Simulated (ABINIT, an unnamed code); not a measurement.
**ZnSiAs2 (I-42d): changed settings of a GW run in ABINIT**

Aim: change inputs of a GW run on ZnSiAs2 (I-42d) and see what moves.

Main program and level: ABINIT 10.8.3; LDA and many-body steps on it, plane waves.

**1. Starting point**

Symmetry: I-42d, No. 122, tetragonal system. The conventional cell has a = 5.607 Å, b = 5.607 Å, c = 10.939 Å, α = 90.00°, β = 90.00°, γ = 90.00°. Zn has 4 As at 2.45 Å nearest. Si has 4 As at 2.37 Å nearest. Nearest to As lie 2 Si at 2.37 Å and 2 Zn at 2.45 Å. Farther neighbours are not listed.

The cell and positions are those that the Materials Project relaxed with its own functionals (PBE, PBE+U or r2SCAN), kept fixed.

**2. Screening, 2×2×2 mesh, 183 bands, screening to 114.3 eV**

This step: ABINIT 10.8.3; RPA screening on LDA, plane waves, norm-conserving pseudopotentials.

The RPA dielectric matrix is built and inverted for each q.

run.abi reads:

```
acell 3*1.0 Angstrom
rprim 
  -2.803481440100 2.803481440100 5.469340040600
  2.803481440100 -2.803481440100 5.469340040600
  2.803481440100 2.803481440100 -5.469340040600
ntypat 3
znucl 30 14 33
natom 8
typat 1 1 2 2 3 3 3 3
xred 
  0.000000000000 0.000000000000 0.000000000000
  0.750000000000 0.250000000000 0.500000000000
  0.500000000000 0.500000000000 0.000000000000
  0.250000000000 0.750000000000 0.500000000000
  0.875000000000 0.862208280000 0.487208280000
  0.137791720000 0.625000000000 0.012791720000
  0.612208280000 0.125000000000 0.987208280000
  0.375000000000 0.387791720000 0.512791720000
pp_dirpath "pseudos"
pseudos "Zn.upf, Si.upf, As.upf"
ecut 44
ngkpt 2 2 2
nshiftk 1
shiftk 0 0 0
kptopt 1
chksymbreak 0
istwfk *1
occopt 1
irdwfk 1
optdriver 3
nband 183
ecuteps 4.2
inclvkb 2
awtr 1
symchi 1
indata_prefix "in"
outdata_prefix "out"
tmpdata_prefix "tmp"
gwmem 10
```

Command:

```sh
$ OMP_NUM_THREADS=1 mpirun -n 16 abinit run.abi > log
```

What it wrote:

```text
.Version 10.8.3 of ABINIT. v10.8.2 released Aug 2026.

 Symmetries : space group I-4 2 d (#122); Bravais tI (body-center tetrag.)
[... echo of the input left out ...]
== DATASET  1 ==================================================================
-   mpi_nproc: 16, omp_nthreads: 1 (-1 if OMP is not activated)

--- !DatasetInfo
iteration_state: {dtset: 1, }
dimensions: {natom: 8, nkpt: 4, mband: 183, nsppol: 1, nspinor: 1, nspden: 1, mpw: 16202, }
cutoff_energies: {ecut:  44.0, pawecutdg:  -1.0, }
electrons: {nelect:   1.40000000E+02, charge:   0.00000000E+00, occopt:   1.00000000E+00, tsmear:   1.00000000E-02, }

 SCREENING: Calculation of the susceptibility and dielectric matrices

 Based on a program developped by R.W. Godby, V. Olevano, G. Onida, and L. Reining.
 Incorporated in ABINIT by V. Olevano, G.-M. Rignanese, and M. Torrent.
.Using double precision arithmetic ; gwpc =  8

[... cell and pseudopotentials left out ...]
--------------------------------------------------------------------------------

 ==== K-mesh for the wavefunctions ====
 Number of points in the irreducible wedge :     4
[... list of points left out ...]
 Together with  8 symmetry operations and time-reversal symmetry
 yields     8 points in the full Brillouin Zone.

 ==== Q-mesh for the screening function ====
 Number of points in the irreducible wedge :     4
[... list of points left out ...]
 Together with  8 symmetry operations and time-reversal symmetry
 yields     8 points in the full Brillouin Zone.

 setmesh: FFT mesh size selected  =   120x  120x  120
          total number of points  =      1728000

 vcoul_init : cutoff-mode = AUXILIARY_FUNCTION
 q-points for optical limit:   1
     1)      0.000010    0.000020    0.000030

- screening: taking advantage of time-reversal symmetry
- Maximum band index for partially occupied states nbvw = 70
- Remaining bands to be divided among processors   nbcw = 113
- Number of bands treated by each node ~7

 Number of electrons calculated from density =  140.0000; Expected =  140.0000
 average of density, n =  0.120654
 r_s =    1.2554
 omega_plasma =   33.5063 [eV]

 calculating chi0 at frequencies [eV] :
  1    0.000000E+00    0.000000E+00
  2    0.000000E+00    3.350628E+01

--------------------------------------------------------------------------------
  q-point number  1        q = ( 0.000000, 0.000000, 0.000000) [r.l.u.]
--------------------------------------------------------------------------------
[... chi0 elements left out ...]
 For q-point:  0.000010 0.000020 0.000030
  dielectric constant =  42.4985
  dielectric constant without local fields =  45.8656

  Average fulfillment of the sum rule on Im[epsilon] for q-point    1 :     24.06  [%]
[... wings left out ...]
  q-point number  2        q = ( 0.500000, 0.000000, 0.000000) [r.l.u.]
--------------------------------------------------------------------------------
[... chi0 elements left out ...]
  Average fulfillment of the sum rule on Im[epsilon] for q-point    2 :     25.83  [%]

 [... 2 further q-points ...]
```

Run time: 15 min. Hardware: 16 MPI ranks of Arm Neoverse V1, shared host; peak memory 8.4 GiB; 3.9 h of CPU time.

Numbers from this step:

```
ε∞ with local fields, on this mesh, along the program's q direction : 42.50
the same without local fields                                       : 45.87
plasma frequency                                                    : 33.51 eV
plane waves in the screening matrix                                 : 461
```

Local fields lower ε∞ by 7 %. On a Γ-centred mesh this coarse the value itself is usually too large, while a short band sum pulls it down.

**3. Base**

The self-energy is evaluated for the states that the input lists, and the levels follow from it, in one-shot runs by the linearised quasiparticle equation.

This step: G0W0 on LDA, plane waves, norm-conserving pseudopotentials.

run.abi: that of step 2 with these lines changed.

```diff
@@ -29,8 +29,15 @@
 irdwfk 1
-optdriver 3
+optdriver 4
 nband 183
+gwcalctyp 0
+ecutsigx 44
+symsigma 1
+nkptgw 1
+kptgw 
+  0.0000000000 0.0000000000 0.0000000000
+bdgw 
+  68 72
 ecuteps 4.2
-inclvkb 2
-awtr 1
-symchi 1
+irdscr 1
+ppmodel 1
 indata_prefix "in"
@@ -38,2 +45,2 @@
 tmpdata_prefix "tmp"
-gwmem 10
+gwmem 00
```

What it wrote:

```text
.Version 10.8.3 of ABINIT. v10.8.2 released Aug 2026.

 Symmetries : space group I-4 2 d (#122); Bravais tI (body-center tetrag.)
[... echo of the input left out ...]
== DATASET  1 ==================================================================
-   mpi_nproc: 16, omp_nthreads: 1 (-1 if OMP is not activated)

--- !DatasetInfo
iteration_state: {dtset: 1, }
dimensions: {natom: 8, nkpt: 4, mband: 183, nsppol: 1, nspinor: 1, nspden: 1, mpw: 16202, }
cutoff_energies: {ecut:  44.0, pawecutdg:  -1.0, }
electrons: {nelect:   1.40000000E+02, charge:   0.00000000E+00, occopt:   1.00000000E+00, tsmear:   1.00000000E-02, }

 SIGMA: Calculation of the GW corrections

 Based on a program developped by R.W. Godby, V. Olevano, G. Onida, and L. Reining.
 Incorporated in ABINIT by V. Olevano, G.-M. Rignanese, and M. Torrent.
.Using double precision arithmetic ; gwpc =  8

[... cell and pseudopotentials left out ...]
--------------------------------------------------------------------------------

 ==== K-mesh for the wavefunctions ====
 Number of points in the irreducible wedge :     4
[... list of points left out ...]
 Together with  8 symmetry operations and time-reversal symmetry
 yields     8 points in the full Brillouin Zone.

 ==== Q-mesh for screening function ====
 Number of points in the irreducible wedge :     4
[... list of points left out ...]
 Together with  8 symmetry operations and time-reversal symmetry
 yields     8 points in the full Brillouin Zone.

 vcoul_init : cutoff-mode = AUXILIARY_FUNCTION
 q-points for optical limit:   1
     1)      0.000010    0.000020    0.000030
 setmesh: FFT mesh size selected  =   180x  180x  180
          total number of points  =      5832000

 Number of electrons calculated from density =  140.0000; Expected =  140.0000
 average of density, n =  0.120654
 r_s =    1.2554
 omega_plasma =   33.5063 [eV]

 === KS Band Gaps ===
  >>>> For spin  1
   Minimum direct gap =   0.9333 [eV], located at k-point      :   0.0000  0.0000  0.0000
   Fundamental gap    =   0.9333 [eV], Top of valence bands at :   0.0000  0.0000  0.0000
                                       Bottom of conduction at :   0.0000  0.0000  0.0000
 SIGMA fundamental parameters:
 PLASMON POLE MODEL  1
 number of plane-waves for SigmaX                16159
 number of plane-waves for SigmaC and W            461
 number of plane-waves for wavefunctions         16159
 number of bands                                   183
 number of independent spin polarizations            1
 number of spinorial components                      1
 number of k-points in IBZ                           4
 number of q-points in IBZ                           4
 number of symmetry operations                       8
 number of k-points in BZ                            8
 number of q-points in BZ                            8
 number of frequencies for dSigma/dE                 9
 frequency step for dSigma/dE [eV]                0.25
 number of omega for Sigma on real axis              0
 max omega for Sigma on real axis  [eV]           0.00
 zcut for avoiding poles [eV]                     0.10

 EPSILON^-1 parameters (SCR file):
 dimension of the eps^-1 matrix on file            461
 dimension of the eps^-1 matrix used               461
 number of plane-waves for wavefunctions         16159
 number of bands                                   183
 number of q-points in IBZ                           4
 number of frequencies                               2
 number of real frequencies                          1
 number of imag frequencies                          1

 matrix elements of self-energy operator (all in [eV])

 Perturbative Calculation

--- !SelfEnergy_ee
iteration_state: {dtset: 1, }
kpoint     : [   0.000,    0.000,    0.000, ]
spin       : 1
KS_gap     :    0.933
QP_gap     :    1.623
Delta_QP_KS:    0.689
data: !SigmaeeData |
     Band     E0 <VxcDFT>   SigX SigC(E0)      Z dSigC/dE  Sig(E)    E-E0       E
       68   4.998 -14.656 -15.466   1.575   0.801  -0.248 -14.043   0.612   5.610
       69   4.998 -14.656 -15.466   1.575   0.801  -0.248 -14.043   0.612   5.610
       70   5.130 -14.679 -15.537   1.607   0.801  -0.249 -14.080   0.599   5.730
       71   6.064 -14.129  -9.281  -3.243   0.803  -0.246 -12.841   1.289   7.352
       72   6.202 -10.237  -6.163  -3.261   0.812  -0.231  -9.577   0.660   6.862

== END DATASET(S) ==============================================================
================================================================================

 -outvars: echo values of variables after computation  --------
           etotal      0.0000000000E+00
            nband         183
             nkpt           4
          spgroup         122
 [... the other variables as echoed above ...]

 Calculation completed.
```

Run time: 48 s. Hardware: 16 MPI ranks; peak memory 18 GiB; 13 min of CPU time.

This step gave:

| Quantity | Value |
| --- | --- |
| G0W0 gap on the points computed | 1.132 eV |
| starting gap on the mesh | 0.9334 eV |
| k of the valence top | 0, 0, 0 |
| k of the conduction bottom | 0, 0, 0 |
| Z at the valence top | 0.801 |
| Z at the conduction bottom | 0.812 |
| least direct G0W0 gap on the computed points | 1.132 eV |

The gap on the mesh goes from 0.93 eV to 1.13 eV, a correction of +0.20 eV.

**4. Broadening of the poles**

run.abi: that of step 3 with these lines changed.

```diff
@@ -42,2 +42,3 @@
 ppmodel 1
+zcut 0.01 eV
 indata_prefix "in"
```

What it wrote:

```text
.Version 10.8.3 of ABINIT. v10.8.2 released Aug 2026.

 Symmetries : space group I-4 2 d (#122); Bravais tI (body-center tetrag.)
[... echo of the input left out ...]
== DATASET  1 ==================================================================
-   mpi_nproc: 16, omp_nthreads: 1 (-1 if OMP is not activated)

--- !DatasetInfo
iteration_state: {dtset: 1, }
dimensions: {natom: 8, nkpt: 4, mband: 183, nsppol: 1, nspinor: 1, nspden: 1, mpw: 16202, }
cutoff_energies: {ecut:  44.0, pawecutdg:  -1.0, }
electrons: {nelect:   1.40000000E+02, charge:   0.00000000E+00, occopt:   1.00000000E+00, tsmear:   1.00000000E-02, }

 SIGMA: Calculation of the GW corrections

 Based on a program developped by R.W. Godby, V. Olevano, G. Onida, and L. Reining.
 Incorporated in ABINIT by V. Olevano, G.-M. Rignanese, and M. Torrent.
.Using double precision arithmetic ; gwpc =  8

[... cell and pseudopotentials left out ...]
--------------------------------------------------------------------------------

 ==== K-mesh for the wavefunctions ====
 Number of points in the irreducible wedge :     4
[... list of points left out ...]
 Together with  8 symmetry operations and time-reversal symmetry
 yields     8 points in the full Brillouin Zone.

 ==== Q-mesh for screening function ====
 Number of points in the irreducible wedge :     4
[... list of points left out ...]
 Together with  8 symmetry operations and time-reversal symmetry
 yields     8 points in the full Brillouin Zone.

 vcoul_init : cutoff-mode = AUXILIARY_FUNCTION
 q-points for optical limit:   1
     1)      0.000010    0.000020    0.000030
 setmesh: FFT mesh size selected  =   180x  180x  180
          total number of points  =      5832000

 Number of electrons calculated from density =  140.0000; Expected =  140.0000
[...]
number of q-points in IBZ                           4
 number of symmetry operations                       8
 number of k-points in BZ                            8
 number of q-points in BZ                            8
 number of frequencies for dSigma/dE                 9
 frequency step for dSigma/dE [eV]                0.25
 number of omega for Sigma on real axis              0
 max omega for Sigma on real axis  [eV]           0.00
 zcut for avoiding poles [eV]                     0.01

 EPSILON^-1 parameters (SCR file):
 dimension of the eps^-1 matrix on file            461
 dimension of the eps^-1 matrix used               461
 number of plane-waves for wavefunctions         16159
 number of bands                                   183
 number of q-points in IBZ                           4
 number of frequencies                               2
 number of real frequencies                          1
 number of imag frequencies                          1

 matrix elements of self-energy operator (all in [eV])

 Perturbative Calculation

--- !SelfEnergy_ee
iteration_state: {dtset: 1, }
kpoint     : [   0.000,    0.000,    0.000, ]
spin       : 1
KS_gap     :    0.933
QP_gap     :    1.623
Delta_QP_KS:    0.689
data: !SigmaeeData |
     Band     E0 <VxcDFT>   SigX SigC(E0)      Z dSigC/dE  Sig(E)    E-E0       E
       68   4.998 -14.656 -15.466   1.575   0.801  -0.248 -14.043   0.612   5.610
       69   4.998 -14.656 -15.466   1.575   0.801  -0.248 -14.043   0.612   5.610
       70   5.130 -14.679 -15.537   1.607   0.801  -0.249 -14.080   0.599   5.730
       71   6.064 -14.129  -9.281  -3.243   0.802  -0.246 -12.841   1.289   7.352
       72   6.202 -10.237  -6.163  -3.261   0.812  -0.231  -9.577   0.660   6.862

== END DATASET(S) ==============================================================
================================================================================

 -outvars: echo values of variables after computation  --------
           etotal      0.0000000000E+00
            nband         183
             nkpt           4
          spgroup         122
 [... the other variables as echoed above ...]

 Calculation completed.
```

Wall time 48 s (16 MPI ranks); peak memory 18 GiB.

Numbers from this step:

```
G0W0 gap on the points computed              : 1.132 eV
starting gap on the mesh                     : 0.9334 eV
k of the valence top                         : 0, 0, 0
k of the conduction bottom                   : 0, 0, 0
Z at the valence top                         : 0.801
Z at the conduction bottom                   : 0.812
least direct G0W0 gap on the computed points : 1.132 eV
```

Against G0W0 in ABINIT (2×2×2 mesh, 183 bands, screening to 114.3 eV, Godby-Needs plasmon pole), the gap moves by +0.000 eV.

(Continued in part 2 of 2.)

[Paths, hosts, dates, memory and timing lines, banners, echoed tables and standing remarks are left out of the program output.]

[Logs are printed without paths, hosts, clocks, repeated set-up lines and the standing remarks that a program may print on its own settings, such as how far it seeks lower states.]

[Runs of the session that timed out or met a known fault of the program may be left out.]

[Hosts, paths, dates, database ids (printed as entryN), source tags and the programs' standing remarks are cut or masked in the printed files.]

[G0W0 gaps are taken among the corrected bands and points alone; a level outside them can change the order at an edge.]

[Where the unnamed code stands beside ABINIT at settings called matched, ABINIT's density can come from a denser mesh and the files from another edition; pairs whose starting gaps differed by over 0.03 eV were left out, so agreement reads better than it is.]
